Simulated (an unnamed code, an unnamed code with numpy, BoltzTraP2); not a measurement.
# AlGaAs2: electron mobility, acoustic against temperature, fitted and tested on a withheld row

System: AlGaAs2, 1 Al, 1 Ga and 2 As in the cell, space group R3m. Cell as run: a = 6.941, b = 6.941, c = 6.941 Å, angles 33.6, 33.6, 33.6°, 4 atoms. From the study “AlGaAs2: polar coupling, polarons and model mobilities”.

Method: DFT PBEsol, scalar-relativistic, plane waves, PAW (unnamed code). Settings shared by all rows: cutoff 420 eV. The relaxation-time mobilities include in-scattering, computed again from the inputs after a first pass without it. The continuum model cannot tell whether a carrier traps itself on a few atoms, as holes do in many halides and oxides. Two models stand side by side: the polaron model dresses the carrier and counts polar modes alone, while the relaxation-time model keeps the bare mass and adds acoustic and impurity scattering, so their mobilities need not agree. Hellwarth's formula also reads low where kT is well under the phonon energy, by about 3kT/2ħω. These are closed-form models on parabolic, isotropic bands, good for trends.

Models at n = N_ionised = 1e16 cm^-3; no intervalley or optical deformation scattering.

Computed values, one withheld:

```csv
temperature (K),"electron mobility, acoustic (cm²/Vs)"
100,1210000
150,665000
200,434000
300,?
400,154000
500,110000
700,66600
```

Q: What electron mobility, acoustic should the row at temperature = 300 K hold? Fit a suitable law to the other rows.

**Law.** Phonon-limited mobilities often follow a power of the temperature over a limited range, a straight line of ln μ against ln T. Only rows from 200 K up are used. In symbols, ln μ = c0 + c1 ln T, with electron mobility, acoustic in cm²/Vs.

**Fit.** Least squares on 4 rows: the means are 6.01388 for ln T and 11.91 for ln μ; the sums about the means are Sxx = 0.841449 and Sxy = -1.25925. So c1 = Sxy/Sxx = -1.4965 and c0 = 11.91 − c1 × 6.01388 = 20.91.

```
temperature (K)    ln T     ln μ  computed       fit  computed − fit
            200  5.2983  12.9808    434000  434127.7          -127.7
            400  5.9915  11.9447    154000  153848.0           152.0
            500  6.2146  11.6082    110000  110177.8          -177.8
            700  6.5511  11.1065     66600   66587.9            12.1
```

The exponent is c1 = -1.5, so μ goes as T^-1.5 over this range. This recovers the T^(−3/2) law that the deformation-potential formula has built in.

**Prediction.** At temperature = 300 K, ln T = 5.7038, the fit gives ln μ = 12.3743, so the law predicts 236632.4 cm²/Vs. The computed value is 237000 cm²/Vs, 367.6 above the prediction (0.2 % of it). The row lies between fitted rows, so this is an interpolation.

Wall times in the study that this comes from, which may hold more runs than are used here (PBEsol, AlGaAs2, 4 atoms), all on 2 threads of AMD EPYC 9R45 (Zen 5), shared host:

| program | run | k-mesh | cutoff | dense mesh | runs | wall time |
| --- | --- | --- | --- | --- | --- | --- |
| unnamed code | SCF | 6×6×6 | 420 eV | – | 2 | 1.2 to 3.4 s each |
| unnamed code | cell relaxation | 9×9×9 | 420 eV | – | 2 | 9.4 to 11 s each |
| unnamed code | SCF, dense-mesh levels and bands, from a saved state | 9×9×9 | 420 eV | 18×18×18 | 1 | 17 s |
| unnamed code | SCF and states at listed k-points, from a saved state | 9×9×9 | 420 eV | – | 1 | 6.7 s |
| BoltzTraP2 | BoltzTraP2 interpolation and integration | – | – | 18×18×18 | 1 | 3.9 s |
| unnamed code | relaxation of atoms and states at listed k-points | 6×6×6 | 420 eV | – | 6 | 2.6 to 7.1 s each |
| unnamed code | DFPT phonons | 9×9×9 | 420 eV | – | 1 | 2.7 min |

[Launcher and loader lines and one remark on files are left out of these logs.]

[Logs are printed without paths, hosts, clocks, repeated set-up lines and the standing remarks that a program may print on its own settings, such as how far it seeks lower states.]

[Hosts, paths, dates, database ids (printed as entryN), source tags and the programs' standing remarks are cut or masked in the printed files.]
